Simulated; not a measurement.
# Collinear magnetic orders of FeCu2GeSe4, part 2 of 3

Does FeCu2GeSe4 prefer parallel or opposed moments?

Plane-wave spin-polarised DFT; first run at r²SCAN with U = 3 eV on Cu d and U = 2.25 eV on Fe d; each input names its own settings.

So far. Step 2 (Order 1, typed as ferro +++): The run ends ferromagnetic, with moments up to 3.41 μB; some typed moments fell under 0.15 μB.

**2. Order 1, typed as ferro +++ (continued)**

Level of this step: r²SCAN with U = 3 eV on Cu d and U = 2.25 eV on Fe d; plane-wave spin-polarised DFT, collinear, default PAW files, self-consistent single point.

ELF in the ac plane of the conventional cell at fractional y = 0.000, with atoms of Fe and Cu and Ge within 0.2 Å of it. It is the smooth field of the valence electrons, not physical close to the nuclei.

Values, 24 rows by 16 columns, each cell a mean:
```
0.71 0.47 0.20 0.15 0.19 0.14 0.07 0.02 0.02 0.04 0.10 0.17 0.17 0.14 0.32 0.63
0.42 0.23 0.18 0.33 0.42 0.34 0.19 0.07 0.05 0.12 0.27 0.40 0.39 0.23 0.17 0.34
0.24 0.22 0.33 0.50 0.55 0.46 0.27 0.14 0.11 0.19 0.37 0.52 0.55 0.42 0.25 0.22
0.11 0.17 0.31 0.45 0.47 0.35 0.20 0.15 0.14 0.17 0.27 0.43 0.48 0.38 0.23 0.13
0.03 0.06 0.14 0.23 0.26 0.19 0.18 0.27 0.30 0.20 0.17 0.23 0.26 0.19 0.09 0.04
0.01 0.02 0.05 0.11 0.15 0.15 0.25 0.61 0.74 0.39 0.18 0.15 0.14 0.08 0.03 0.01
0.01 0.03 0.08 0.15 0.17 0.15 0.22 0.48 0.59 0.33 0.17 0.16 0.17 0.12 0.05 0.02
0.04 0.09 0.21 0.33 0.33 0.22 0.16 0.19 0.20 0.17 0.19 0.30 0.35 0.27 0.14 0.05
0.17 0.22 0.33 0.44 0.48 0.39 0.23 0.14 0.14 0.19 0.32 0.46 0.47 0.39 0.27 0.19
0.34 0.38 0.44 0.45 0.42 0.36 0.23 0.11 0.09 0.16 0.30 0.40 0.44 0.45 0.41 0.35
0.22 0.31 0.41 0.42 0.29 0.19 0.10 0.05 0.03 0.07 0.14 0.23 0.36 0.43 0.36 0.25
0.06 0.13 0.33 0.36 0.21 0.08 0.03 0.02 0.01 0.02 0.05 0.12 0.30 0.36 0.24 0.05
0.08 0.18 0.35 0.37 0.23 0.10 0.05 0.02 0.02 0.03 0.06 0.15 0.31 0.38 0.28 0.10
0.30 0.36 0.43 0.44 0.34 0.25 0.15 0.07 0.05 0.10 0.20 0.29 0.39 0.45 0.39 0.32
0.29 0.34 0.41 0.45 0.46 0.40 0.25 0.13 0.11 0.19 0.34 0.44 0.46 0.43 0.37 0.31
0.10 0.16 0.29 0.42 0.45 0.34 0.20 0.15 0.14 0.17 0.28 0.42 0.45 0.35 0.21 0.12
0.02 0.06 0.15 0.25 0.26 0.18 0.17 0.26 0.30 0.20 0.16 0.23 0.28 0.21 0.10 0.03
0.01 0.02 0.06 0.11 0.15 0.15 0.25 0.61 0.74 0.39 0.18 0.15 0.14 0.09 0.04 0.01
0.02 0.03 0.07 0.13 0.17 0.15 0.22 0.48 0.59 0.33 0.17 0.17 0.17 0.10 0.05 0.02
0.05 0.10 0.20 0.31 0.33 0.22 0.16 0.19 0.20 0.17 0.19 0.30 0.34 0.26 0.14 0.07
0.17 0.21 0.35 0.49 0.52 0.41 0.23 0.14 0.14 0.18 0.33 0.49 0.53 0.43 0.26 0.18
0.28 0.21 0.29 0.47 0.53 0.44 0.25 0.11 0.09 0.17 0.36 0.51 0.52 0.37 0.22 0.25
0.52 0.30 0.15 0.25 0.33 0.27 0.14 0.05 0.03 0.08 0.20 0.31 0.30 0.17 0.20 0.44
0.80 0.56 0.24 0.14 0.15 0.10 0.05 0.02 0.01 0.03 0.06 0.12 0.14 0.15 0.40 0.72
```
Columns run along a (5.6 Å), rows up along c (11.2 Å), edges of the conventional cell, whose origin can differ from the input's. Atoms in or near the plane, at fractional coordinates: Fe at (0.00, 0.00), Cu at (0.50, 0.75), Cu at (0.50, 0.25), Ge at (0.00, 0.50).

**3. Order 2, typed as ferri +−−**

Opposed moments come next; the k mesh has the same density, so that energies compare.

To compare like with like, the orbital state of the lowest run so far is carried over.

Contents of input.yaml:

```yaml
crystal:
  lattice:
    - [-2.822151, 2.822151, 5.577264]
    - [2.822151, -2.822151, 5.577264]
    - [2.822151, 2.822151, -5.577264]
  atoms:
    - { symbol: Fe, position: [0.0, 0.0, 0.0], spin: 4.0 }
    - { symbol: Cu, position: [0.75, 0.25, 0.5], spin: -1.0 }
    - { symbol: Cu, position: [0.25, 0.75, 0.5], spin: -1.0 }
    - { symbol: Ge, position: [0.5, 0.5, 0.0] }
    - { symbol: Se, position: [0.373752, 0.882875, 0.0] }
    - { symbol: Se, position: [0.882875, 0.373752, 0.0] }
    - { symbol: Se, position: [0.626248, 0.626248, 0.509123] }
    - { symbol: Se, position: [0.117125, 0.117125, 0.490877] }
magnetization:
  spin_polarized: true
kpoints:
  mp_grid: { grid: [6, 6, 6] }
hamiltonian:
  xc: r2scan
  hubbard:
    occupation_matrices:
      a0_more:
        matrix:
          - [0.9851, 0.0, 0.0, 0.0, 0.0]
          - [0.0, 0.9909, 0.0, 0.0, 0.0]
          - [0.0, 0.0, 0.9909, 0.0, 0.0]
          - [0.0, 0.0, 0.0, 0.9976, 0.0]
          - [0.0, 0.0, 0.0, 0.0, 0.9932]
      a0_less:
        matrix:
          - [0.9322, 0.0, 0.0, 0.0, 0.0]
          - [0.0, 0.1171, 0.0, 0.0, 0.0]
          - [0.0, 0.0, 0.1171, 0.0, 0.0]
          - [0.0, 0.0, 0.0, 0.0767, 0.0]
          - [0.0, 0.0, 0.0, 0.0, 0.2204]
      a1_more:
        matrix:
          - [0.9924, 0.0, 0.0, 0.0, 0.0]
          - [0.0, 0.9859, 0.0, 0.0, 0.0]
          - [0.0, 0.0, 0.9859, 0.0, 0.0]
          - [0.0, 0.0, 0.0, 0.9868, 0.0062]
          - [0.0, 0.0, 0.0, 0.0062, 0.9839]
      a1_less:
        matrix:
          - [0.9907, 0.0, 0.0, 0.0, 0.0]
          - [0.0, 0.9827, 0.0, 0.0, 0.0]
          - [0.0, 0.0, 0.9827, 0.0, 0.0]
          - [0.0, 0.0, 0.0, 0.9867, 0.0042]
          - [0.0, 0.0, 0.0, 0.0042, 0.9781]
      a2_more:
        matrix:
          - [0.9924, 0.0, 0.0, 0.0, 0.0]
          - [0.0, 0.9859, 0.0, 0.0, 0.0]
          - [0.0, 0.0, 0.9859, 0.0, 0.0]
          - [0.0, 0.0, 0.0, 0.9868, -0.0062]
          - [0.0, 0.0, 0.0, -0.0062, 0.9839]
      a2_less:
        matrix:
          - [0.9907, 0.0, 0.0, 0.0, 0.0]
          - [0.0, 0.9827, 0.0, 0.0, 0.0]
          - [0.0, 0.0, 0.9827, 0.0, 0.0]
          - [0.0, 0.0, 0.0, 0.9867, -0.0042]
          - [0.0, 0.0, 0.0, -0.0042, 0.9781]
    sites:
      - { site: 0, l: d, u_eff: 2.25, starting_ns: [{ spin: up, occupation_matrix: a0_more }, { spin: down, occupation_matrix: a0_less }] }
      - { site: 1, l: d, u_eff: 3.0, starting_ns: [{ spin: up, occupation_matrix: a1_less }, { spin: down, occupation_matrix: a1_more }] }
      - { site: 2, l: d, u_eff: 3.0, starting_ns: [{ spin: up, occupation_matrix: a2_less }, { spin: down, occupation_matrix: a2_more }] }
    projectors: ortho-atomic
scf:
  occupations: { method: fermi_dirac, width: 0.1 }
  lower_state_search: "off"
checkpoint:
  write: ground.run
  compress: false
  write_wavefunctions: false
  write_every: 100000
```

Command:

```sh
dft run input.yaml --threads 4 --pin off --max-ram 8192MiB --backend cpu --events-out ev --progress --plain --runs-dir out
```

Numbers of over 12 decimals in the logs are rounded to 6 here.

What it wrote:

```text
[...]
Crystal: 8 atoms, lattice volume = 177.681 Å³
Basis set: ecut = 500 eV, 4549 PW (Γ), exchange–correlation on 216×216×216 points (64 copies of the dense FFT grid, shifted against one another)
Bands: 83, of which v1, the nominal top of the filled ones, is band 66 counted from 1 (65 counted from 0)
Symmetry: 8 space group operations
[...]
k-points: 30 of 216 (time reversal used)
[...]
Starting moments: Σ|m| = 6 μB on 3 of 8 sites
[...]
SCF iter   1: F=-43789.650828 eV  HF=-43972.022981 eV  |F-HF|=1.82e2  |Δ(HF+E_count)|=         —  Δρ=2.29e-1 (↑1.12e-1 ↓2.29e-1)  dr2=1.99e2  dr2_τ=6.90e-1  dr2_m=1.55e1  M=-2.167 μB ∫|m|=3.158 μB  β_m=0.30  ethr=3.10e-3  ⟨swp⟩=5.1  Hψ=16861  notcnv=0  defer=114
[...]
SCF iter  21: F=-43965.068455 eV  HF=-43965.068455 eV  |F-HF|=1.88e-8  |Δ(HF+E_count)|=   2.40e-7  Δρ=2.58e-6 (↑2.58e-6 ↓2.33e-6)  dr2=7.02e-8  dr2_τ=2.49e-10  dr2_m=4.29e-10  M=3.962 μB ∫|m|=4.030 μB  ethr=7.58e-11  ⟨swp⟩=3.0  Hψ=12744  notcnv=0
SCF 1 converged in 21 iterations: F = -43965.068455 eV  dr2 = 7.02e-8
[...]
SCF converged after 21 iterations
Magnetization: 3.9623 μB (67.9812 up, 64.0188 down)
Absolute magnetization: 4.0249 μB (∫|ρ↑−ρ↓|, with the PAW one-centre terms)
[...]
Per-site moments (μB) at R_I (Å): [(3.405740, 1.000840), (0.030037, 0.995656), (0.030037, 0.995656), (0.00528037, 1.025249), (0.030415, 0.995656), (0.030415, 0.995656), (0.030415, 0.995656), (0.030415, 0.995656)]
Free energy (F): -43965.068455 eV
[...]
Internal energy: -43965.054814 eV  (E = F + TS)
E sigma→0 (E₀):  -43965.061634 eV
Entropy (-TS):   -0.013640 eV (-1.705 meV/atom)
Fermi energy:    8.515977 eV
[...]
--- Specified on-site occupations, and those of the state reported ---
  electrons in the specified blocks: 26.1328 specified, 26.1325 found
  site 1 (l=d) ↓: largest change of an orbital's occupation 0.0065; electrons 4.9349 specified, 4.9208 found; spectral distance 0.0065
[...]
site 2 (l=d) ↑: largest change of an orbital's occupation 0.0064; electrons 4.9209 specified, 4.9348 found; spectral distance 0.0064
[...]
Occupation matrices written to <dir>
```

Elapsed: 1.7 min, on 4 threads of Arm Neoverse V1, shared host; peak memory 1.9 GiB; 6.6 min of CPU time.

Site moment by atom:

| atom | site moment (μB) |
| --- | --- |
| Fe1 | 3.41 |
| Cu2 | 0.03 |
| Cu3 | 0.03 |
| Ge4 | 0.01 |
| Se5 | 0.03 |
| Se6 | 0.03 |
| Se7 | 0.03 |
| Se8 | 0.03 |

The run ends ferromagnetic, with moments up to 3.41 μB; some typed moments fell under 0.15 μB.

**4. Start 3: antiferro q=(0,0,1/2) +−+−−+**

Wavevectors q are in fractions of the reciprocal vectors of the first cell as typed.

To compare like with like, the orbital state of the lowest run so far is carried over.

The cell is doubled to 16 atoms to hold this order.

Edit input.yaml of step 3 so:

```diff
@@ -4,12 +4,20 @@
     - [2.822151, -2.822151, 5.577264]
-    - [2.822151, 2.822151, -5.577264]
+    - [5.644302, 5.644302, -11.154528]
   atoms:
     - { symbol: Fe, position: [0.0, 0.0, 0.0], spin: 4.0 }
-    - { symbol: Cu, position: [0.75, 0.25, 0.5], spin: -1.0 }
-    - { symbol: Cu, position: [0.25, 0.75, 0.5], spin: -1.0 }
+    - { symbol: Fe, position: [0.0, 0.0, 0.5], spin: -4.0 }
+    - { symbol: Cu, position: [0.75, 0.25, 0.25], spin: 1.0 }
+    - { symbol: Cu, position: [0.75, 0.25, 0.75], spin: -1.0 }
+    - { symbol: Cu, position: [0.25, 0.75, 0.25], spin: -1.0 }
+    - { symbol: Cu, position: [0.25, 0.75, 0.75], spin: 1.0 }
     - { symbol: Ge, position: [0.5, 0.5, 0.0] }
+    - { symbol: Ge, position: [0.5, 0.5, 0.5] }
     - { symbol: Se, position: [0.373752, 0.882875, 0.0] }
+    - { symbol: Se, position: [0.373752, 0.882875, 0.5] }
     - { symbol: Se, position: [0.882875, 0.373752, 0.0] }
-    - { symbol: Se, position: [0.626248, 0.626248, 0.509123] }
-    - { symbol: Se, position: [0.117125, 0.117125, 0.490877] }
+    - { symbol: Se, position: [0.882875, 0.373752, 0.5] }
+    - { symbol: Se, position: [0.626248, 0.626248, 0.2545615] }
+    - { symbol: Se, position: [0.626248, 0.626248, 0.7545615] }
+    - { symbol: Se, position: [0.117125, 0.117125, 0.2454385] }
+    - { symbol: Se, position: [0.117125, 0.117125, 0.7454385] }
 magnetization:
@@ -17,3 +25,3 @@
 kpoints:
-  mp_grid: { grid: [6, 6, 6] }
+  mp_grid: { grid: [6, 6, 3] }
 hamiltonian:
@@ -66,4 +74,7 @@
       - { site: 0, l: d, u_eff: 2.25, starting_ns: [{ spin: up, occupation_matrix: a0_more }, { spin: down, occupation_matrix: a0_less }] }
-      - { site: 1, l: d, u_eff: 3.0, starting_ns: [{ spin: up, occupation_matrix: a1_less }, { spin: down, occupation_matrix: a1_more }] }
-      - { site: 2, l: d, u_eff: 3.0, starting_ns: [{ spin: up, occupation_matrix: a2_less }, { spin: down, occupation_matrix: a2_more }] }
+      - { site: 1, l: d, u_eff: 2.25, starting_ns: [{ spin: up, occupation_matrix: a0_less }, { spin: down, occupation_matrix: a0_more }] }
+      - { site: 2, l: d, u_eff: 3.0, starting_ns: [{ spin: up, occupation_matrix: a1_more }, { spin: down, occupation_matrix: a1_less }] }
+      - { site: 3, l: d, u_eff: 3.0, starting_ns: [{ spin: up, occupation_matrix: a1_less }, { spin: down, occupation_matrix: a1_more }] }
+      - { site: 4, l: d, u_eff: 3.0, starting_ns: [{ spin: up, occupation_matrix: a2_less }, { spin: down, occupation_matrix: a2_more }] }
+      - { site: 5, l: d, u_eff: 3.0, starting_ns: [{ spin: up, occupation_matrix: a2_more }, { spin: down, occupation_matrix: a2_less }] }
     projectors: ortho-atomic
```

What it wrote:

```text
[...]
Crystal: 16 atoms, lattice volume = 355.363 Å³
Basis set: ecut = 500 eV, 9083 PW (Γ), exchange–correlation on 216×216×432 points (64 copies of the dense FFT grid, shifted against one another)
Bands: 166, of which v1, the nominal top of the filled ones, is band 132 counted from 1 (131 counted from 0)
Symmetry: 2 space group operations
[...]
Free energy (F): -87930.150441 eV
[...]
Internal energy: -87930.134379 eV  (E = F + TS)
E sigma→0 (E₀):  -87930.142410 eV
Entropy (-TS):   -0.016062 eV (-1.004 meV/atom)
Fermi energy:    8.490774 eV
[...]
--- Specified on-site occupations, and those of the state reported ---
  electrons in the specified blocks: 52.2656 specified, 52.2726 found
[...]
and 4 further, of a largest change up to 0.0041
Occupation matrices written to <dir>
[key lines of the parts left out:]
SCF converged after 20 iterations
Magnetization: 0.0000 μB (132.0000 up, 132.0000 down)
```

Run time: 5.4 min. Hardware: 4 threads; peak memory 5.7 GiB.

Site moment by atom:

| atom | site moment (μB) |
| --- | --- |
| Fe1 | 3.40 |
| Fe2 | -3.40 |
| Cu3 | 0.00 |
| Cu4 | 0.00 |
| Cu5 | 0.00 |
| Cu6 | 0.00 |
| Ge7 | -0.01 |
| Ge8 | 0.01 |
| Se9 | 0.02 |
| Se10 | -0.02 |
| Se11 | 0.02 |
| Se12 | -0.02 |
| Se13 | -0.03 |
| Se14 | 0.03 |
| Se15 | 0.03 |
| Se16 | -0.03 |

The run ends antiferromagnetic, with moments up to 3.40 μB; some typed moments fell under 0.15 μB, 0.846 meV an atom below the first run in free energy.

**5. Order 4, typed as antiferro q=(1/2,1/2,1/2) +−+−+−**

A self-consistent run from these starting moments shows which magnetic state they lead to.

To compare like with like, the orbital state of the lowest run so far is carried over.

This order needs a doubled cell of 16 atoms.

This run holds the same structure in another cell (a 6.858 → 13.716 Å, b 6.858 → 11.155 Å, c 13.716 → 5.644 Å, α 131.4 → 90.0°, β 131.4 → 65.7°, γ 71.2 → 35.6°).

Contents of input.yaml:

```yaml
crystal:
  lattice:
    - [-5.644302, 5.644302, 11.154528]
    - [0.0, 0.0, 11.154528]
    - [0.0, 5.644302, 0.0]
  atoms:
    - { symbol: Fe, position: [0.0, 0.0, 0.0], spin: 4.0 }
    - { symbol: Fe, position: [0.5, 0.0, 0.0], spin: -4.0 }
    - { symbol: Cu, position: [0.0, 0.25, 0.5], spin: 1.0 }
    - { symbol: Cu, position: [0.5, 0.25, 0.5], spin: -1.0 }
    - { symbol: Cu, position: [0.5, 0.75, 0.5], spin: 1.0 }
    - { symbol: Cu, position: [0.0, 0.75, 0.5], spin: -1.0 }
    - { symbol: Ge, position: [0.0, 0.5, 0.0] }
    - { symbol: Ge, position: [0.5, 0.5, 0.0] }
    - { symbol: Se, position: [0.7454385, 0.882875, 0.0] }
    - { symbol: Se, position: [0.2454385, 0.882875, 0.0] }
    - { symbol: Se, position: [0.2545615, 0.373752, 0.0] }
    - { symbol: Se, position: [0.7545615, 0.373752, 0.0] }
    - { symbol: Se, position: [0.7454385, 0.626248, 0.509123] }
    - { symbol: Se, position: [0.2454385, 0.626248, 0.509123] }
    - { symbol: Se, position: [0.7545615, 0.117125, 0.490877] }
    - { symbol: Se, position: [0.2545615, 0.117125, 0.490877] }
magnetization:
  spin_polarized: true
kpoints:
  mp_grid: { grid: [3, 6, 6] }
hamiltonian:
  xc: r2scan
  hubbard:
    occupation_matrices:
      a0_more:
        matrix:
          - [0.9852, 0.0, 0.0, 0.0, 0.0]
          - [0.0, 0.9909, 0.0001, 0.0, 0.0]
          - [0.0, 0.0001, 0.9909, 0.0, 0.0]
          - [0.0, 0.0, 0.0, 0.9976, 0.0]
          - [0.0, 0.0, 0.0, 0.0, 0.993]
      a0_less:
        matrix:
          - [0.931, -0.0002, 0.0002, 0.0, -0.0023]
          - [-0.0002, 0.117, -0.0001, 0.0, 0.0]
          - [0.0002, -0.0001, 0.117, 0.0, 0.0]
          - [0.0, 0.0, 0.0, 0.0787, 0.0]
          - [-0.0023, 0.0, 0.0, 0.0, 0.2235]
      a1_more:
        matrix:
          - [0.9915, 0.001, 0.0002, 0.0, 0.0]
          - [0.001, 0.9844, 0.0, 0.0, -0.0007]
          - [0.0002, 0.0, 0.9845, 0.0005, 0.0024]
          - [0.0, 0.0, 0.0005, 0.9867, 0.0051]
          - [0.0, -0.0007, 0.0024, 0.0051, 0.9808]
      a1_less:
        matrix:
          - [0.9915, -0.001, -0.0002, 0.0, 0.0]
          - [-0.001, 0.9844, 0.0, 0.0, 0.0007]
          - [-0.0002, 0.0, 0.9845, -0.0005, -0.0024]
          - [0.0, 0.0, -0.0005, 0.9867, 0.0051]
          - [0.0, 0.0007, -0.0024, 0.0051, 0.9808]
      a2_more:
        matrix:
          - [0.9915, -0.0002, -0.001, 0.0, 0.0]
          - [-0.0002, 0.9845, 0.0, 0.0005, -0.0024]
          - [-0.001, 0.0, 0.9844, 0.0, 0.0007]
          - [0.0, 0.0005, 0.0, 0.9867, -0.0051]
          - [0.0, -0.0024, 0.0007, -0.0051, 0.9808]
      a2_less:
        matrix:
          - [0.9915, 0.0002, 0.001, 0.0, 0.0]
          - [0.0002, 0.9845, 0.0, -0.0005, 0.0024]
          - [0.001, 0.0, 0.9844, 0.0, -0.0007]
          - [0.0, -0.0005, 0.0, 0.9867, -0.0051]
          - [0.0, 0.0024, -0.0007, -0.0051, 0.9808]
    sites:
      - { site: 0, l: d, u_eff: 2.25, starting_ns: [{ spin: up, occupation_matrix: a0_more }, { spin: down, occupation_matrix: a0_less }] }
      - { site: 1, l: d, u_eff: 2.25, starting_ns: [{ spin: up, occupation_matrix: a0_less }, { spin: down, occupation_matrix: a0_more }] }
      - { site: 2, l: d, u_eff: 3.0, starting_ns: [{ spin: up, occupation_matrix: a1_more }, { spin: down, occupation_matrix: a1_less }] }
      - { site: 3, l: d, u_eff: 3.0, starting_ns: [{ spin: up, occupation_matrix: a1_less }, { spin: down, occupation_matrix: a1_more }] }
      - { site: 4, l: d, u_eff: 3.0, starting_ns: [{ spin: up, occupation_matrix: a2_more }, { spin: down, occupation_matrix: a2_less }] }
      - { site: 5, l: d, u_eff: 3.0, starting_ns: [{ spin: up, occupation_matrix: a2_less }, { spin: down, occupation_matrix: a2_more }] }
    projectors: ortho-atomic
scf:
  occupations: { method: fermi_dirac, width: 0.1 }
  lower_state_search: "off"
checkpoint:
  write: ground.run
  compress: false
  write_wavefunctions: false
  write_every: 100000
```

What it wrote:

```text
[...]
Free energy (F): -87930.144898 eV
[...]
Internal energy: -87930.124790 eV  (E = F + TS)
E sigma→0 (E₀):  -87930.134844 eV
Entropy (-TS):   -0.020107 eV (-1.257 meV/atom)
Fermi energy:    8.432942 eV
[...]
--- Specified on-site occupations, and those of the state reported ---
  electrons in the specified blocks: 52.2728 specified, 52.2731 found
[...]
and 4 further, of a largest change up to 0.0032
Occupation matrices written to <dir>
[key lines of the parts left out:]
SCF converged after 20 iterations
Magnetization: 0.0000 μB (132.0000 up, 132.0000 down)
```

The job ended after 6 min (4 threads; peak memory 5.6 GiB).

The run ends antiferromagnetic, with moments up to 3.40 μB; some typed moments fell under 0.15 μB, 0.499 meV an atom below the first run in free energy.

**6. Order 5, typed as antiferro q=(0,0,1/2) +−+−+−**

The shells start from the occupation matrices of the lowest run so far, in the hope that the orders share one orbital state.

The cell is doubled to 16 atoms to hold this order.

input.yaml, the sections that differ from step 5:

```yaml
crystal:
  lattice:
    - [-2.822151, 2.822151, 5.577264]
    - [2.822151, -2.822151, 5.577264]
    - [5.644302, 5.644302, -11.154528]
  atoms:
    - { symbol: Fe, position: [0.0, 0.0, 0.0], spin: 4.0 }
    - { symbol: Fe, position: [0.0, 0.0, 0.5], spin: -4.0 }
    - { symbol: Cu, position: [0.75, 0.25, 0.25], spin: 1.0 }
    - { symbol: Cu, position: [0.75, 0.25, 0.75], spin: -1.0 }
    - { symbol: Cu, position: [0.25, 0.75, 0.25], spin: 1.0 }
    - { symbol: Cu, position: [0.25, 0.75, 0.75], spin: -1.0 }
    - { symbol: Ge, position: [0.5, 0.5, 0.0] }
    - { symbol: Ge, position: [0.5, 0.5, 0.5] }
    - { symbol: Se, position: [0.373752, 0.882875, 0.0] }
    - { symbol: Se, position: [0.373752, 0.882875, 0.5] }
    - { symbol: Se, position: [0.882875, 0.373752, 0.0] }
    - { symbol: Se, position: [0.882875, 0.373752, 0.5] }
    - { symbol: Se, position: [0.626248, 0.626248, 0.2545615] }
    - { symbol: Se, position: [0.626248, 0.626248, 0.7545615] }
    - { symbol: Se, position: [0.117125, 0.117125, 0.2454385] }
    - { symbol: Se, position: [0.117125, 0.117125, 0.7454385] }
kpoints:
  mp_grid: { grid: [6, 6, 3] }
# magnetization, hamiltonian, scf, checkpoint: as in step 5
```

What it wrote:

```text
[...]
SCF iter  16: F=-87930.150431 eV  HF=-87930.150445 eV  |F-HF|=1.37e-5  |Δ(HF+E_count)|=   1.41e-6  Δρ=3.77e-5 (↑3.77e-5 ↓3.77e-5)  dr2=2.12e-5  dr2_τ=2.65e-8  dr2_m=1.45e-7  M=0.000 μB ∫|m|=7.896 μB  β_m=0.30  ethr=2.15e-8  ⟨swp⟩=2.0  Hψ=10995  notcnv=0  defer=1214  κ⁻¹=1.7e-6(r=8)
SCF iter  17: F=-87930.150439 eV  HF=-87930.150438 eV  |F-HF|=1.43e-6  |Δ(HF+E_count)|=   6.95e-6  Δρ=3.00e-5 (↑3.00e-5 ↓3.00e-5)  dr2=6.03e-6  dr2_τ=4.00e-8  dr2_m=6.99e-7  M=0.000 μB ∫|m|=7.897 μB  β_m=0.30  ethr=8.03e-9  ⟨swp⟩=2.0  Hψ=11888  notcnv=0  defer=1214  κ⁻¹=8.2e-7(r=8)
Error: SIGTERM received: cancelled by the caller after 17 completed SCF iterations
```

Wall time 6.3 min (4 threads); peak memory 6.5 GiB.

Residual by cycle:

cycle, log10 residual and a bar from the least value:
```
        1        2.6 ##############################
        2        1.9 ###########################
        4        0.3 #####################
        5       -0.2 ###################
        7       -1.0 ################
        8       -1.4 ###############
       10       -2.8 #########
       11       -3.0 #########
       13       -3.5 #######
       14       -4.2 ####
       16       -4.7 ##
       17       -5.2
```

The run was cut off at its time limit.

After 17 cycles the residual stands at 6.0e-6.

The program's message: “Error: SIGTERM received: cancelled by the caller after 17 completed SCF iterations”

(Part 2 of 3 ends here.)

[Logs and program files are shortened in this print: banners, set-up blocks, solver, clock and traceback lines can be left out without a mark of their own.]

[Logs are printed without paths, hosts, clocks, repeated set-up lines and the standing remarks that a program may print on its own settings, such as how far it seeks lower states.]

[Hosts, paths, dates, database ids (printed as entryN), source tags and the programs' standing remarks are cut or masked in the printed files.]

[Where a cell is said to come from a database of computed structures, the database is the Materials Project.]
